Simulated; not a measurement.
# Bands by layer and vacuum level of monolayer T-CdBr2, part 2 of 2

How far below the vacuum do the levels of monolayer T-CdBr2 lie, and where along the normal do they sit? Spin–orbit coupling is left out of the bands unless a step names it.

DFT, PBEsol, plane-wave PAW, scalar-relativistic; PAW set soft_1.

So far, gap on the k-mesh (eV): step 2 (relaxing the atoms) 3.35.

**3. Bands by layer (continued)**

This run's widths, added to any smearing of the DOS itself: Gaussian 0.3 eV, Lorentzian 0.1 eV plus 0.08 an eV of depth. Intensity against binding energy, zero at the valence-band maximum; values in % of the maximum within 13 eV:

| binding energy (eV) | 21.2 eV | 60 eV | 150 eV | 1486.7 eV | 8047.8 eV |
| --- | --- | --- | --- | --- | --- |
| -1.0 | 1.47 | 0.277 | 1.73 | 0.703 | 1.50 |
| -0.5 | 3.59 | 0.405 | 3.87 | 1.42 | 3.07 |
| 0.0 | 45.0 | 2.50 | 45.2 | 14.9 | 32.7 |
| 0.5 | 90.6 | 4.28 | 90.6 | 29.3 | 65.1 |
| 1.0 | 46.1 | 1.60 | 46.3 | 14.4 | 33.4 |
| 1.5 | 60.3 | 1.88 | 60.5 | 18.7 | 43.6 |
| 2.0 | 35.5 | 1.58 | 36.2 | 11.5 | 26.8 |
| 2.5 | 29.0 | 1.59 | 30.4 | 9.81 | 23.2 |
| 3.0 | 19.8 | 1.70 | 25.2 | 7.98 | 23.6 |
| 3.5 | 24.9 | 2.58 | 36.5 | 11.3 | 38.8 |
| 4.0 | 7.11 | 2.15 | 10.7 | 4.53 | 11.8 |
| 4.5 | 2.43 | 2.80 | 4.32 | 3.51 | 5.53 |
| 5.0 | 1.78 | 4.59 | 3.95 | 4.99 | 5.91 |
| 5.5 | 2.17 | 9.25 | 5.74 | 9.52 | 9.62 |
| 6.0 | 4.81 | 26.8 | 13.9 | 27.0 | 24.9 |
| 6.5 | 14.8 | 88.2 | 43.1 | 88.2 | 78.8 |
| 7.0 | 12.2 | 68.6 | 34.2 | 68.8 | 61.8 |
| 7.5 | 3.63 | 19.5 | 10.6 | 19.7 | 18.8 |
| 8.0 | 1.48 | 7.56 | 5.00 | 7.79 | 8.48 |
| 8.5 | 0.829 | 3.97 | 3.48 | 4.23 | 5.65 |
| 9.0 | 0.544 | 2.46 | 3.07 | 2.77 | 4.78 |
| 9.5 | 0.392 | 1.69 | 3.15 | 2.07 | 4.77 |
| 10.0 | 0.299 | 1.25 | 3.62 | 1.73 | 5.37 |
| 10.5 | 0.239 | 0.988 | 4.56 | 1.64 | 6.68 |
| 11.0 | 0.196 | 0.840 | 6.28 | 1.77 | 9.14 |
| 11.5 | - | 0.789 | 9.58 | 2.25 | 13.9 |
| 12.0 | - | 0.870 | 16.6 | 3.43 | 24.1 |
| 12.5 | - | 1.24 | 34.3 | 6.55 | 49.5 |
| 13.0 | - | 2.16 | 73.0 | 13.5 | 105 |
| 13.5 | - | 2.37 | 84.5 | 15.5 | 122 |
| 14.0 | - | 1.36 | 46.2 | 8.54 | 66.8 |
| 14.5 | - | 0.732 | 21.5 | 4.08 | 31.1 |
| 15.0 | - | 0.465 | 11.5 | 2.25 | 16.6 |
| 15.5 | - | 0.336 | 7.05 | 1.43 | 10.2 |

Maxima picked by a test of local sharpness, so broad peaks and shoulders can be missing; peaks within 0.45 eV of a curve's cut are left out. Valence peaks, by row:

| photon energy (eV) | binding energy (eV) | height (% of the maximum within 13 eV) | main shell | its share (%) |
| --- | --- | --- | --- | --- |
| 21.2 | 6.707 | 17.1 | Cd 4d | 74.32 |
| 21.2 | 3.457 | 25.52 | Br 4p | 98.9 |
| 21.2 | 1.457 | 61.05 | Br 4p | 99.63 |
| 21.2 | 0.3566 | 100 | Br 4p | 99.51 |
| 60 | 6.657 | 100 | Cd 4d | 99.87 |
| 60 | 0.3066 | 4.989 | Cd 4d | 72.96 |
| 150 | 13.31 | 89.58 | Br 4s | 98.59 |
| 150 | 6.657 | 48.88 | Cd 4d | 84.59 |
| 150 | 3.457 | 37.53 | Br 4p | 66.26 |
| 150 | 1.457 | 61.31 | Br 4p | 97.73 |
| 150 | 0.3566 | 100 | Br 4p | 98.02 |
| 1487 | 13.31 | 16.46 | Br 4s | 94.34 |
| 1487 | 6.657 | 100 | Cd 4d | 98.17 |
| 1487 | 3.457 | 11.5 | Br 4p | 63.68 |
| 1487 | 1.457 | 18.89 | Br 4p | 93.41 |
| 1487 | 0.3566 | 32.52 | Br 4p | 88.75 |
| 8048 | 13.31 | 129.3 | Br 4s | 98.28 |
| 8048 | 6.657 | 89.27 | Cd 4d | 91.28 |
| 8048 | 3.457 | 39.8 | Br 4p | 43.46 |
| 8048 | 1.457 | 44.17 | Br 4p | 94.38 |
| 8048 | 0.3566 | 71.93 | Br 4p | 94.8 |

From the valence-band maximum. Planar mean, electrostatic potential against z:

z (Å), planar mean, electrostatic potential (eV) and a bar from the least value:
```
        0       7.16 ##############################
        1       7.16 ##############################
        2       7.16 ##############################
        3       7.16 ##############################
        4       7.16 ##############################
        5       7.14 ##############################
        6       6.80 #############################
        7      -0.50 ########
        8      -2.81 ##
        9      -3.38 
       10      -2.02 ####
       11      -2.11 ####
       12       6.65 #############################
       13       7.14 ##############################
       14       7.16 ##############################
       15       7.16 ##############################
       16       7.16 ##############################
       17       7.16 ##############################
```

Shapes are the site's partial DOS without matrix elements, which overweights lines from ligand s bands. Table of intensity by emission energy less the core level's binding energy, zero at the valence-band maximum; read off at these points; values in % of the unpolarised maximum:

| emission energy less the core level's binding energy (eV) | Br K-beta valence | Br K-beta valence, E along x | Br K-beta valence, E along y | Br K-beta valence, E along z | Br L3-N1 |
| --- | --- | --- | --- | --- | --- |
| -15.50 | 1.38 | 1.36 | 1.36 | 1.43 | 20.7 |
| -15.00 | 1.51 | 1.48 | 1.48 | 1.57 | 30.9 |
| -14.50 | 1.65 | 1.61 | 1.61 | 1.73 | 48.3 |
| -14.00 | 1.81 | 1.76 | 1.76 | 1.91 | 74.5 |
| -13.50 | 1.98 | 1.92 | 1.92 | 2.09 | 97.9 |
| -13.00 | 2.15 | 2.10 | 2.10 | 2.24 | 91.9 |
| -12.50 | 2.33 | 2.29 | 2.29 | 2.39 | 64.2 |
| -12.00 | 2.53 | 2.52 | 2.52 | 2.57 | 40.8 |
| -11.50 | 2.79 | 2.79 | 2.79 | 2.79 | 26.5 |
| -11.00 | 3.11 | 3.12 | 3.12 | 3.07 | 18.1 |
| -10.50 | 3.50 | 3.53 | 3.53 | 3.43 | 13.1 |
| -10.00 | 3.98 | 4.04 | 4.04 | 3.87 | 9.83 |
| -9.50 | 4.60 | 4.68 | 4.68 | 4.44 | 7.69 |
| -9.00 | 5.40 | 5.51 | 5.51 | 5.17 | 6.24 |
| -8.50 | 6.44 | 6.60 | 6.60 | 6.13 | 5.26 |
| -8.00 | 7.81 | 8.03 | 8.03 | 7.37 | 4.68 |
| -7.50 | 9.52 | 9.80 | 9.80 | 8.95 | 4.55 |
| -7.00 | 11.4 | 11.7 | 11.7 | 10.7 | 4.87 |
| -6.50 | 13.2 | 13.6 | 13.6 | 12.5 | 4.78 |
| -6.00 | 15.2 | 15.5 | 15.5 | 14.5 | 3.80 |
| -5.50 | 18.0 | 18.4 | 18.4 | 17.2 | 3.01 |
| -5.00 | 22.5 | 23.1 | 23.1 | 21.4 | 2.68 |
| -4.50 | 29.4 | 30.1 | 30.1 | 27.8 | 2.78 |
| -4.00 | 38.9 | 39.8 | 39.8 | 36.9 | 3.53 |
| -3.50 | 50.0 | 51.1 | 51.1 | 47.8 | 4.69 |
| -3.00 | 61.5 | 62.8 | 62.8 | 58.7 | 4.16 |
| -2.50 | 73.3 | 74.9 | 74.9 | 70.1 | 2.79 |
| -2.00 | 85.2 | 86.3 | 86.3 | 83.0 | 2.04 |
| -1.50 | 95.1 | 94.7 | 94.7 | 95.9 | 1.66 |
| -1.08 | 99.6 | 97.4 | 97.4 | 104 | 1.42 |
| -1.00 | 99.9 | 97.4 | 97.4 | 105 | 1.38 |
| -0.88 | 100.0 | 97.0 | 97.0 | 106 | 1.32 |
| -0.78 | 99.6 | 96.3 | 96.3 | 106 | 1.27 |
| -0.50 | 96.1 | 92.4 | 92.4 | 104 | 1.15 |
| 0.00 | 80.9 | 77.7 | 77.7 | 87.1 | 0.959 |
| 0.50 | 59.8 | 57.9 | 57.9 | 63.6 | 0.815 |
| 1.00 | 42.0 | 40.8 | 40.8 | 44.3 | 0.720 |

Sums over each group's atoms; left-over states aren't shared out by site. Site centres, by row:

| group | element | shell | occupied states | centre of occupied part (eV) | centre up to the window's top (eV) |
| --- | --- | --- | --- | --- | --- |
| layer 1 | Br | 4s | 1.964 | -12.99 | -12.69 |
| layer 1 | Br | 4p | 5.552 | -1.553 | -1.123 |
| layer 2 | Cd | 5s | 0.7551 | -5.375 | 0.4926 |
| layer 2 | Cd | 4d | 9.992 | -6.56 | -6.557 |
| layer 3 | Br | 4s | 1.964 | -12.99 | -12.69 |
| layer 3 | Br | 4p | 5.552 | -1.553 | -1.123 |

The spectra weight each projected shell by its atomic cross section (Dirac–Hartree–Slater) and angular factor, for linear light with the analyser at 0° from the polarisation. Broadening, on top of any smearing of the DOS itself: a Gaussian of 0.3 eV and a Lorentzian of 0.1 eV plus 0.08 times the binding energy (full widths), Fermi edge at 300 K. Each atom is damped by exp[−depth/(λ cos θ)], θ = 0° from the normal, λ from the universal curve. Curves are cut 10 eV under the photon energy, above any shell that the free atom's threshold puts out of reach, or at the lower edge of the window: 11.2 eV at 21.2 eV, 15.6 eV at 60 eV, 15.6 eV at 150 eV, 15.6 eV at 1486.7 eV and 15.6 eV at 8047.8 eV. A star in tables and legends marks shells that hold the states left over by the projection (0.8 % of the filled ones), a stand-in for orbitals that the files don't project on. Dipole terms alone, which is rough above 3 keV; no background, satellites or final-state effects.

Share of each shell in the spectrum's area (%), by photon energy:

| shell | 21.2 eV | 60 eV | 150 eV | 1486.7 eV | 8047.8 eV |
| --- | --- | --- | --- | --- | --- |
| Br 4s | 0.0 | 2.7 | 42.0 | 14.7 | 50.6 |
| Br 4p | 91.9 | 1.9 | 43.4 | 25.5 | 25.3 |
| Cd 5s | 0.0 | 0.2 | 2.1 | 0.8 | 3.4 |
| Cd 4d | 8.0 | 95.3 | 12.4 | 58.9 | 20.5 |

Cross sections used, in Mb an electron:

| shell | 21.2 eV | 60 eV | 150 eV | 1486.7 eV | 8047.8 eV |
| --- | --- | --- | --- | --- | --- |
| Br 4s | - | 0.093 | 0.046 | 0.0013 | 3.9e-5 |
| Br 4p | 3.2 | 0.057 | 0.026 | 8.7e-4 | 9.9e-6 |
| Cd 5s | 0.0084 | 0.029 | 0.012 | 3.6e-4 | 1.4e-5 |
| Cd 4d | 0.96 | 2.1 | 0.037 | 0.0026 | 1.1e-5 |

Regions along c: top from 10.2 to 14.6 Å, middle from 8.5 to 9.7 Å.

States with weight above 0.08 nearest the zero at K of the zone, within the window kept, -3.6 to 6.2 eV (levels that the program groups as degenerate share a row):

| E (eV) | weight, total | weight, top | weight, middle |
| --- | --- | --- | --- |
| -3.55 | 1.00 | 0.25 | 0.23 |
| -2.30 | 2.00 | 0.57 | 0.41 |
| -1.99 | 1.00 | 0.37 | 0.04 |
| -0.47 | 2.00 | 0.63 | 0.28 |
| 4.48 | 1.00 | 0.25 | 0.31 |

States with weight above 0.08 nearest the zero at Γ of the zone, within the window kept, -3.6 to 6.2 eV (levels that the program groups as degenerate share a row):

| E (eV) | weight, total | weight, top | weight, middle |
| --- | --- | --- | --- |
| -3.18 | 1.00 | 0.23 | 0.29 |
| -0.83 | 1.00 | 0.30 | 0.12 |
| -0.46 | 2.00 | 0.74 | 0.09 |
| 0.00 | 2.00 | 0.73 | 0.20 |
| 3.35 | 1.00 | 0.24 | 0.21 |
| 5.24 | 1.00 | 0.30 | 0.11 |

States with weight above 0.08 nearest the zero at M of the zone, within the window kept, -3.6 to 6.2 eV (levels that the program groups as degenerate share a row):

| E (eV) | weight, total | weight, top | weight, middle |
| --- | --- | --- | --- |
| -3.64 | 1.00 | 0.25 | 0.26 |
| -2.92 | 1.00 | 0.31 | 0.14 |
| -1.50 | 1.00 | 0.30 | 0.16 |
| -1.43 | 1.00 | 0.33 | 0.10 |
| -0.33 | 1.00 | 0.28 | 0.17 |
| -0.14 | 1.00 | 0.38 | 0.08 |
| 3.80 | 1.00 | 0.24 | 0.30 |
| 6.03 | 1.00 | 0.26 | 0.21 |

The largest force component on a free atom is 0.044 eV/Å, a little over the usual target of 0.03 eV/Å.

**4. Results**

```yaml
ionisation_potential: 7.16 eV
electron_affinity_kohn_sham: 3.81 eV
```

**Reading.** The valence top of monolayer T-CdBr2 lies 7.16 eV below the vacuum and the lowest empty level 3.81 eV. The gap on the path is direct at Γ. At 21.2 eV the valence spectrum has its highest listed peaks within 10.8 eV at 0.4 eV (Br 4p), 1.5 eV (Br 4p) and 3.5 eV (Br 4p). At 1486.7 eV the valence spectrum has its highest listed peaks within 13 eV at 0.4 eV (Br 4p) and 6.7 eV (Cd 4d). The shell named is the one with most of the intensity, cross sections included, not always the one with most states there. In the main run, from 1486.7 eV towards hard X-rays the Br 4s share grows by 36 points, as its cross section falls more slowly with photon energy than those of the shells it gains on. The in-plane lattice is the parent's, not this functional's own, and band edges are sensitive to such strain. Semilocal functionals put filled localised shells such as Cd 4d too near the top of the filled states. Spin–orbit coupling is left out, which matters for the heavy atoms here. The affinity uses the Kohn–Sham gap, which is too small, so the true affinity is lower and the true ionisation potential usually higher.

Wall times of the underlying runs (CdBr2, 3 atoms, cutoff 420 eV), all on 4 threads of Intel Xeon Platinum 8488C (Sapphire Rapids), shared host:

| run | level | k-mesh | wall time |
| --- | --- | --- | --- |
| relaxation of atoms | PBEsol+D3(BJ) | 6×6×1 | 1.4 s |
| SCF, states at listed k-points and DOS | PBEsol | 12×12×1 | 4 s |

[Logs are printed without paths, hosts, clocks, repeated set-up lines and the standing remarks that a program may print on its own settings, such as how far it seeks lower states.]

[Hosts, paths, dates, database ids (printed as entryN), source tags and the programs' standing remarks are cut or masked in the printed files.]

[Maps of the electrostatic potential energy from the program leave out the sawtooth potential of an applied field or a dipole correction, so their vacuum need not be flat; work functions include it.]
